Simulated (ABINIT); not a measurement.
**Li2HN (R3m): G0W0 in ABINIT against the wavefunction cutoff in GW**

How does the gap of Li2HN (R3m) converge in the wavefunction cutoff in GW?

Calculated with ABINIT 10.8.3; PBEsol and many-body steps on it, plane waves.

### Step 1. The starting structure

Symmetry: R3m, No. 160, trigonal system. Conventional cell: a = 3.603 Å, b = 3.603 Å, c = 9.097 Å, α = 90.00°, β = 90.00°, γ = 120.00°. Nearest to Li lie 1 H at 1.76 Å and 3 N at 2.09 Å. Nearest to Li lie 4 N at 2.07 to 2.29 Å and 3 H at 2.08 Å. Nearest to H lie 1 N at 1.03 Å and 4 Li at 1.76 to 2.08 Å. N has 1 H at 1.03 Å and 7 Li at 2.07 to 2.29 Å nearest. Farther neighbours and most contacts between anions are not listed.

The cell and positions are those that the Materials Project relaxed with its own functionals (PBE, PBE+U or r2SCAN), kept fixed.

### Step 2. Screening, 4×4×4 mesh, 25 bands, screening to 106.1 eV

This step: ABINIT 10.8.3; RPA screening on PBEsol, plane waves, norm-conserving pseudopotentials.

The RPA dielectric matrix is built and inverted for each q.

run.abi reads:

```
acell 3*1.0 Angstrom
rprim 
  1.801550854310 1.040125870694 3.032341226900
  -1.801550854310 1.040125870694 3.032341226900
  0.000000000000 -2.080251741389 3.032341226900
ntypat 3
znucl 3 1 7
natom 4
typat 1 1 2 3
xred 
  0.282210000000 0.282210000000 0.282210000000
  0.747246000000 0.747246000000 0.747246000000
  0.088517000000 0.088517000000 0.088517000000
  0.975026000000 0.975026000000 0.975026000000
pp_dirpath "pseudos"
pseudos "Li.upf, H.upf, N.upf"
ecut 36
ngkpt 4 4 4
nshiftk 1
shiftk 0 0 0
kptopt 1
chksymbreak 0
istwfk *1
occopt 1
irdwfk 1
optdriver 3
nband 25
ecuteps 3.9
inclvkb 2
awtr 1
symchi 1
ecutwfn 10.8
indata_prefix "in"
outdata_prefix "out"
tmpdata_prefix "tmp"
```

On the command line:

```console
OMP_NUM_THREADS=1 mpirun -n 4 abinit run.abi > log
```

The log of the run:

```text
.Version 10.8.3 of ABINIT. v10.8.2 released Aug 2026.

 Symmetries : space group R3 m (#160); Bravais hR (rhombohedral)
[... echo of the input left out ...]
== DATASET  1 ==================================================================
-   mpi_nproc: 4, omp_nthreads: 1 (-1 if OMP is not activated)

--- !DatasetInfo
iteration_state: {dtset: 1, }
dimensions: {natom: 4, nkpt: 13, mband: 25, nsppol: 1, nspinor: 1, nspden: 1, mpw: 398, }
cutoff_energies: {ecut:  10.8, pawecutdg:  -1.0, }
electrons: {nelect:   1.20000000E+01, charge:   0.00000000E+00, occopt:   1.00000000E+00, tsmear:   1.00000000E-02, }

 SCREENING: Calculation of the susceptibility and dielectric matrices

 Based on a program developped by R.W. Godby, V. Olevano, G. Onida, and L. Reining.
 Incorporated in ABINIT by V. Olevano, G.-M. Rignanese, and M. Torrent.
.Using double precision arithmetic ; gwpc =  8

[... cell and pseudopotentials left out ...]
--------------------------------------------------------------------------------

 ==== K-mesh for the wavefunctions ====
 Number of points in the irreducible wedge :    13
[... list of points left out ...]
 Together with  6 symmetry operations and time-reversal symmetry
 yields    64 points in the full Brillouin Zone.

 ==== Q-mesh for the screening function ====
 Number of points in the irreducible wedge :    13
[... list of points left out ...]
 Together with  6 symmetry operations and time-reversal symmetry
 yields    64 points in the full Brillouin Zone.

 setmesh: FFT mesh size selected  =    18x   18x   18
          total number of points  =         5832

 vcoul_init : cutoff-mode = AUXILIARY_FUNCTION
 q-points for optical limit:   1
     1)      0.000010    0.000020    0.000030

- screening: taking advantage of time-reversal symmetry
- Maximum band index for partially occupied states nbvw = 6
- Remaining bands to be divided among processors   nbcw = 19
- Number of bands treated by each node ~4

 Number of electrons calculated from density =   11.8903; Expected =   12.0000
 average of density, n =  0.051681
 r_s =    1.6654
 omega_plasma =   21.9292 [eV]

 calculating chi0 at frequencies [eV] :
  1    0.000000E+00    0.000000E+00
  2    0.000000E+00    2.192917E+01

--------------------------------------------------------------------------------
  q-point number  1        q = ( 0.000000, 0.000000, 0.000000) [r.l.u.]
--------------------------------------------------------------------------------
[... chi0 elements left out ...]
 For q-point:  0.000010 0.000020 0.000030
  dielectric constant =   3.7529
  dielectric constant without local fields =   4.2686

  Average fulfillment of the sum rule on Im[epsilon] for q-point    1 :     34.70  [%]
[... wings left out ...]
  q-point number  2        q = ( 0.250000, 0.000000, 0.000000) [r.l.u.]
--------------------------------------------------------------------------------
[... chi0 elements left out ...]
  Average fulfillment of the sum rule on Im[epsilon] for q-point    2 :     57.26  [%]

 [... 11 further q-points ...]
```

The job ended after 3.5 s (4 MPI ranks of Arm Neoverse V1, shared host; peak memory 0.27 GiB).

This step gave:

- ε∞ with local fields, on this mesh, along the program's q direction: 3.753
- the same without local fields: 4.269
- plasma frequency: 21.93 eV
- plane waves in the screening matrix: 71

Local fields lower ε∞ by 12 %. On a Γ-centred mesh this coarse the value itself is usually too large, while a short band sum pulls it down.

### Step 3. 10.8 Ha

This step: G0W0 on PBEsol, plane waves, norm-conserving pseudopotentials.

Edit run.abi of step 2 so:

```diff
@@ -25,8 +25,15 @@
 irdwfk 1
-optdriver 3
+optdriver 4
 nband 25
+gwcalctyp 0
+ecutsigx 10.8
+symsigma 1
+nkptgw 1
+kptgw 
+  0.0000000000 0.0000000000 0.0000000000
+bdgw 
+  5 8
 ecuteps 3.9
-inclvkb 2
-awtr 1
-symchi 1
+irdscr 1
+ppmodel 1
 ecutwfn 10.8
```

The log of the run:

```text
.Version 10.8.3 of ABINIT. v10.8.2 released Aug 2026.

 Symmetries : space group R3 m (#160); Bravais hR (rhombohedral)
[... echo of the input left out ...]
== DATASET  1 ==================================================================
-   mpi_nproc: 4, omp_nthreads: 1 (-1 if OMP is not activated)

--- !DatasetInfo
iteration_state: {dtset: 1, }
dimensions: {natom: 4, nkpt: 13, mband: 25, nsppol: 1, nspinor: 1, nspden: 1, mpw: 398, }
cutoff_energies: {ecut:  10.8, pawecutdg:  -1.0, }
electrons: {nelect:   1.20000000E+01, charge:   0.00000000E+00, occopt:   1.00000000E+00, tsmear:   1.00000000E-02, }

 SIGMA: Calculation of the GW corrections

 Based on a program developped by R.W. Godby, V. Olevano, G. Onida, and L. Reining.
 Incorporated in ABINIT by V. Olevano, G.-M. Rignanese, and M. Torrent.
.Using double precision arithmetic ; gwpc =  8

[... cell and pseudopotentials left out ...]
--------------------------------------------------------------------------------

 ==== K-mesh for the wavefunctions ====
 Number of points in the irreducible wedge :    13
[... list of points left out ...]
 Together with  6 symmetry operations and time-reversal symmetry
 yields    64 points in the full Brillouin Zone.

 ==== Q-mesh for screening function ====
 Number of points in the irreducible wedge :    13
[... list of points left out ...]
 Together with  6 symmetry operations and time-reversal symmetry
 yields    64 points in the full Brillouin Zone.

 vcoul_init : cutoff-mode = AUXILIARY_FUNCTION
 q-points for optical limit:   1
     1)      0.000010    0.000020    0.000030
 setmesh: FFT mesh size selected  =    24x   24x   24
          total number of points  =        13824

 Number of electrons calculated from density =   11.8903; Expected =   12.0000
 average of density, n =  0.051681
 r_s =    1.6654
 omega_plasma =   21.9292 [eV]

 === KS Band Gaps ===
  >>>> For spin  1
   Minimum direct gap =   2.4084 [eV], located at k-point      :   0.0000  0.0000  0.0000
   Fundamental gap    =   2.4084 [eV], Top of valence bands at :   0.0000  0.0000  0.0000
                                       Bottom of conduction at :   0.0000  0.0000  0.0000
 SIGMA fundamental parameters:
 PLASMON POLE MODEL  1
 number of plane-waves for SigmaX                  387
 number of plane-waves for SigmaC and W             71
 number of plane-waves for wavefunctions           387
 number of bands                                    25
 number of independent spin polarizations            1
 number of spinorial components                      1
 number of k-points in IBZ                          13
 number of q-points in IBZ                          13
 number of symmetry operations                       6
 number of k-points in BZ                           64
 number of q-points in BZ                           64
 number of frequencies for dSigma/dE                 9
 frequency step for dSigma/dE [eV]                0.25
 number of omega for Sigma on real axis              0
 max omega for Sigma on real axis  [eV]           0.00
 zcut for avoiding poles [eV]                     0.10

 EPSILON^-1 parameters (SCR file):
 dimension of the eps^-1 matrix on file             71
 dimension of the eps^-1 matrix used                71
 number of plane-waves for wavefunctions           387
 number of bands                                    25
 number of q-points in IBZ                          13
 number of frequencies                               2
 number of real frequencies                          1
 number of imag frequencies                          1

 matrix elements of self-energy operator (all in [eV])

 Perturbative Calculation

--- !SelfEnergy_ee
iteration_state: {dtset: 1, }
kpoint     : [   0.000,    0.000,    0.000, ]
spin       : 1
KS_gap     :    2.408
QP_gap     :    3.812
Delta_QP_KS:    1.403
data: !SigmaeeData |
     Band     E0 <VxcDFT>   SigX SigC(E0)      Z dSigC/dE  Sig(E)    E-E0       E
        5   1.344 -15.678 -19.524   3.480   0.778  -0.286 -15.962  -0.284   1.060
        6   1.344 -15.678 -19.524   3.480   0.778  -0.286 -15.962  -0.284   1.060
        7   3.753  -9.993  -5.525  -3.105   0.821  -0.219  -8.874   1.119   4.872
        8   8.129  -9.269  -3.985  -3.466   0.826  -0.210  -7.767   1.502   9.630

== END DATASET(S) ==============================================================
================================================================================

 -outvars: echo values of variables after computation  --------
           etotal      0.0000000000E+00
            nband          25
             nkpt          13
          spgroup         160
 [... the other variables as echoed above ...]

 Calculation completed.
```

Run time: 2 s. Hardware: 4 MPI ranks; peak memory 0.08 GiB; 7.7 s of CPU time.

This step gave:

```yaml
g0w0_gap_on_the_points_computed: 3.812 eV
starting_gap_on_the_mesh: 2.408 eV
k_of_the_valence_top: 0, 0, 0
k_of_the_conduction_bottom: 0, 0, 0
z_at_the_valence_top: 0.778
z_at_the_conduction_bottom: 0.821
least_direct_g0w0_gap_on_the_computed_points: 3.812 eV
```

### Step 4. Screening, 4×4×4 mesh, 25 bands, screening to 106.1 eV

This step: RPA screening on PBEsol, plane waves, norm-conserving pseudopotentials.

Edit run.abi of step 3 so:

```diff
@@ -25,16 +25,9 @@
 irdwfk 1
-optdriver 4
+optdriver 3
 nband 25
-gwcalctyp 0
-ecutsigx 10.8
-symsigma 1
-nkptgw 1
-kptgw 
-  0.0000000000 0.0000000000 0.0000000000
-bdgw 
-  5 8
 ecuteps 3.9
-irdscr 1
-ppmodel 1
-ecutwfn 10.8
+inclvkb 2
+awtr 1
+symchi 1
+ecutwfn 18
 indata_prefix "in"
```

The log of the run:

```text
.Version 10.8.3 of ABINIT. v10.8.2 released Aug 2026.

 Symmetries : space group R3 m (#160); Bravais hR (rhombohedral)
[... echo of the input left out ...]
== DATASET  1 ==================================================================
-   mpi_nproc: 4, omp_nthreads: 1 (-1 if OMP is not activated)

--- !DatasetInfo
iteration_state: {dtset: 1, }
dimensions: {natom: 4, nkpt: 13, mband: 25, nsppol: 1, nspinor: 1, nspden: 1, mpw: 875, }
cutoff_energies: {ecut:  18.0, pawecutdg:  -1.0, }
electrons: {nelect:   1.20000000E+01, charge:   0.00000000E+00, occopt:   1.00000000E+00, tsmear:   1.00000000E-02, }

 SCREENING: Calculation of the susceptibility and dielectric matrices

 Based on a program developped by R.W. Godby, V. Olevano, G. Onida, and L. Reining.
 Incorporated in ABINIT by V. Olevano, G.-M. Rignanese, and M. Torrent.
.Using double precision arithmetic ; gwpc =  8

[... cell and pseudopotentials left out ...]
--------------------------------------------------------------------------------

 ==== K-mesh for the wavefunctions ====
 Number of points in the irreducible wedge :    13
[... list of points left out ...]
 Together with  6 symmetry operations and time-reversal symmetry
 yields    64 points in the full Brillouin Zone.

 ==== Q-mesh for the screening function ====
 Number of points in the irreducible wedge :    13
[... list of points left out ...]
 Together with  6 symmetry operations and time-reversal symmetry
 yields    64 points in the full Brillouin Zone.

 setmesh: FFT mesh size selected  =    20x   20x   20
          total number of points  =         8000

 vcoul_init : cutoff-mode = AUXILIARY_FUNCTION
 q-points for optical limit:   1
     1)      0.000010    0.000020    0.000030

- screening: taking advantage of time-reversal symmetry
- Maximum band index for partially occupied states nbvw = 6
- Remaining bands to be divided among processors   nbcw = 19
- Number of bands treated by each node ~4

 Number of electrons calculated from density =   11.9893; Expected =   12.0000
 average of density, n =  0.052112
 r_s =    1.6608
 omega_plasma =   22.0203 [eV]

 calculating chi0 at frequencies [eV] :
  1    0.000000E+00    0.000000E+00
  2    0.000000E+00    2.202030E+01

--------------------------------------------------------------------------------
  q-point number  1        q = ( 0.000000, 0.000000, 0.000000) [r.l.u.]
--------------------------------------------------------------------------------
[... chi0 elements left out ...]
 For q-point:  0.000010 0.000020 0.000030
  dielectric constant =   3.6500
  dielectric constant without local fields =   4.1532

  Average fulfillment of the sum rule on Im[epsilon] for q-point    1 :     34.98  [%]
[... wings left out ...]
  q-point number  2        q = ( 0.250000, 0.000000, 0.000000) [r.l.u.]
--------------------------------------------------------------------------------
[... chi0 elements left out ...]
  Average fulfillment of the sum rule on Im[epsilon] for q-point    2 :     57.21  [%]

 [... 11 further q-points ...]
```

Elapsed: 3.2 s, on 4 MPI ranks; peak memory 0.31 GiB.

This step gave:

```
ε∞ with local fields, on this mesh, along the program's q direction : 3.65
the same without local fields                                       : 4.153
plasma frequency                                                    : 22.02 eV
plane waves in the screening matrix                                 : 71
```

### Step 5. 18 Ha

The self-energy is evaluated for the states that the input lists, and the levels follow from it, in one-shot runs by the linearised quasiparticle equation.

This step: G0W0 on PBEsol, plane waves, norm-conserving pseudopotentials.

Edit run.abi of step 4 so:

```diff
@@ -25,8 +25,15 @@
 irdwfk 1
-optdriver 3
+optdriver 4
 nband 25
+gwcalctyp 0
+ecutsigx 18
+symsigma 1
+nkptgw 1
+kptgw 
+  0.0000000000 0.0000000000 0.0000000000
+bdgw 
+  5 8
 ecuteps 3.9
-inclvkb 2
-awtr 1
-symchi 1
+irdscr 1
+ppmodel 1
 ecutwfn 18
```

The log of the run:

```text
.Version 10.8.3 of ABINIT. v10.8.2 released Aug 2026.

 Symmetries : space group R3 m (#160); Bravais hR (rhombohedral)
[... echo of the input left out ...]
== DATASET  1 ==================================================================
-   mpi_nproc: 4, omp_nthreads: 1 (-1 if OMP is not activated)

--- !DatasetInfo
iteration_state: {dtset: 1, }
dimensions: {natom: 4, nkpt: 13, mband: 25, nsppol: 1, nspinor: 1, nspden: 1, mpw: 875, }
cutoff_energies: {ecut:  18.0, pawecutdg:  -1.0, }
electrons: {nelect:   1.20000000E+01, charge:   0.00000000E+00, occopt:   1.00000000E+00, tsmear:   1.00000000E-02, }

 SIGMA: Calculation of the GW corrections

 Based on a program developped by R.W. Godby, V. Olevano, G. Onida, and L. Reining.
 Incorporated in ABINIT by V. Olevano, G.-M. Rignanese, and M. Torrent.
.Using double precision arithmetic ; gwpc =  8

[... cell and pseudopotentials left out ...]
--------------------------------------------------------------------------------

 ==== K-mesh for the wavefunctions ====
 Number of points in the irreducible wedge :    13
[... list of points left out ...]
 Together with  6 symmetry operations and time-reversal symmetry
 yields    64 points in the full Brillouin Zone.

 ==== Q-mesh for screening function ====
 Number of points in the irreducible wedge :    13
[... list of points left out ...]
 Together with  6 symmetry operations and time-reversal symmetry
 yields    64 points in the full Brillouin Zone.

 vcoul_init : cutoff-mode = AUXILIARY_FUNCTION
 q-points for optical limit:   1
     1)      0.000010    0.000020    0.000030
 setmesh: FFT mesh size selected  =    27x   27x   27
          total number of points  =        19683

 Number of electrons calculated from density =   11.9893; Expected =   12.0000
[...]
number of k-points in IBZ                          13
 number of q-points in IBZ                          13
 number of symmetry operations                       6
 number of k-points in BZ                           64
 number of q-points in BZ                           64
 number of frequencies for dSigma/dE                 9
 frequency step for dSigma/dE [eV]                0.25
 number of omega for Sigma on real axis              0
 max omega for Sigma on real axis  [eV]           0.00
 zcut for avoiding poles [eV]                     0.10

 EPSILON^-1 parameters (SCR file):
 dimension of the eps^-1 matrix on file             71
 dimension of the eps^-1 matrix used                71
 number of plane-waves for wavefunctions           875
 number of bands                                    25
 number of q-points in IBZ                          13
 number of frequencies                               2
 number of real frequencies                          1
 number of imag frequencies                          1

 matrix elements of self-energy operator (all in [eV])

 Perturbative Calculation

--- !SelfEnergy_ee
iteration_state: {dtset: 1, }
kpoint     : [   0.000,    0.000,    0.000, ]
spin       : 1
KS_gap     :    2.408
QP_gap     :    3.878
Delta_QP_KS:    1.470
data: !SigmaeeData |
     Band     E0 <VxcDFT>   SigX SigC(E0)      Z dSigC/dE  Sig(E)    E-E0       E
        5   1.344 -15.931 -19.931   3.530   0.775  -0.291 -16.296  -0.364   0.980
        6   1.344 -15.931 -19.931   3.530   0.775  -0.291 -16.296  -0.364   0.980
        7   3.753 -10.220  -5.767  -3.105   0.820  -0.219  -9.114   1.106   4.858
        8   8.129  -9.344  -4.064  -3.469   0.826  -0.211  -7.848   1.495   9.624

== END DATASET(S) ==============================================================
================================================================================

 -outvars: echo values of variables after computation  --------
           etotal      0.0000000000E+00
            nband          25
             nkpt          13
          spgroup         160
 [... the other variables as echoed above ...]

 Calculation completed.
```

Elapsed: 2 s, on 4 MPI ranks; peak memory 0.08 GiB; 7.8 s of CPU time.

Numbers from this step:

| Property | Result |
| --- | --- |
| G0W0 gap on the points computed | 3.878 eV |
| starting gap on the mesh | 2.408 eV |
| k of the valence top | 0, 0, 0 |
| k of the conduction bottom | 0, 0, 0 |
| Z at the valence top | 0.775 |
| Z at the conduction bottom | 0.82 |
| least direct G0W0 gap on the computed points | 3.878 eV |

The gap on the mesh goes from 2.41 eV to 3.88 eV, a correction of +1.47 eV.

### Step 6. Screening, 4×4×4 mesh, 25 bands, screening to 106.1 eV

This step: RPA screening on PBEsol, plane waves, norm-conserving pseudopotentials.

Edit run.abi of step 5 so:

```diff
@@ -25,16 +25,9 @@
 irdwfk 1
-optdriver 4
+optdriver 3
 nband 25
-gwcalctyp 0
-ecutsigx 18
-symsigma 1
-nkptgw 1
-kptgw 
-  0.0000000000 0.0000000000 0.0000000000
-bdgw 
-  5 8
 ecuteps 3.9
-irdscr 1
-ppmodel 1
-ecutwfn 18
+inclvkb 2
+awtr 1
+symchi 1
+ecutwfn 27
 indata_prefix "in"
```

The log of the run:

```text
.Version 10.8.3 of ABINIT. v10.8.2 released Aug 2026.

 Symmetries : space group R3 m (#160); Bravais hR (rhombohedral)
[... echo of the input left out ...]
== DATASET  1 ==================================================================
-   mpi_nproc: 4, omp_nthreads: 1 (-1 if OMP is not activated)

--- !DatasetInfo
iteration_state: {dtset: 1, }
dimensions: {natom: 4, nkpt: 13, mband: 25, nsppol: 1, nspinor: 1, nspden: 1, mpw: 1564, }
cutoff_energies: {ecut:  27.0, pawecutdg:  -1.0, }
[...]
--------------------------------------------------------------------------------
[... chi0 elements left out ...]
 For q-point:  0.000010 0.000020 0.000030
  dielectric constant =   3.6256
  dielectric constant without local fields =   4.1248

  Average fulfillment of the sum rule on Im[epsilon] for q-point    1 :     35.03  [%]
[... wings left out ...]
  q-point number  2        q = ( 0.250000, 0.000000, 0.000000) [r.l.u.]
--------------------------------------------------------------------------------
[... chi0 elements left out ...]
  Average fulfillment of the sum rule on Im[epsilon] for q-point    2 :     57.24  [%]

 [... 11 further q-points ...]
```

The job ended after 5.4 s (4 MPI ranks; peak memory 0.38 GiB).

This step gave:

```yaml
eps_infinity_with_local_fields_on_this_mesh_along_the_program_s_q_direction: 3.626
the_same_without_local_fields: 4.125
plasma_frequency: 22.03 eV
plane_waves_in_the_screening_matrix: 71
```

(Part 1 of 2 ends here.)

[Paths, hosts, dates, memory and timing lines, banners, echoed tables and standing remarks are left out of the program output.]

[Logs are printed without paths, hosts, clocks, repeated set-up lines and the standing remarks that a program may print on its own settings, such as how far it seeks lower states.]

[Runs of the session that timed out or met a known fault of the program may be left out.]

[Hosts, paths, dates, database ids (printed as entryN), source tags and the programs' standing remarks are cut or masked in the printed files.]

[G0W0 gaps are taken among the corrected bands and points alone; a level outside them can change the order at an edge.]

[Where the unnamed code stands beside ABINIT at settings called matched, ABINIT's density can come from a denser mesh and the files from another edition; pairs whose starting gaps differed by over 0.03 eV were left out, so agreement reads better than it is.]
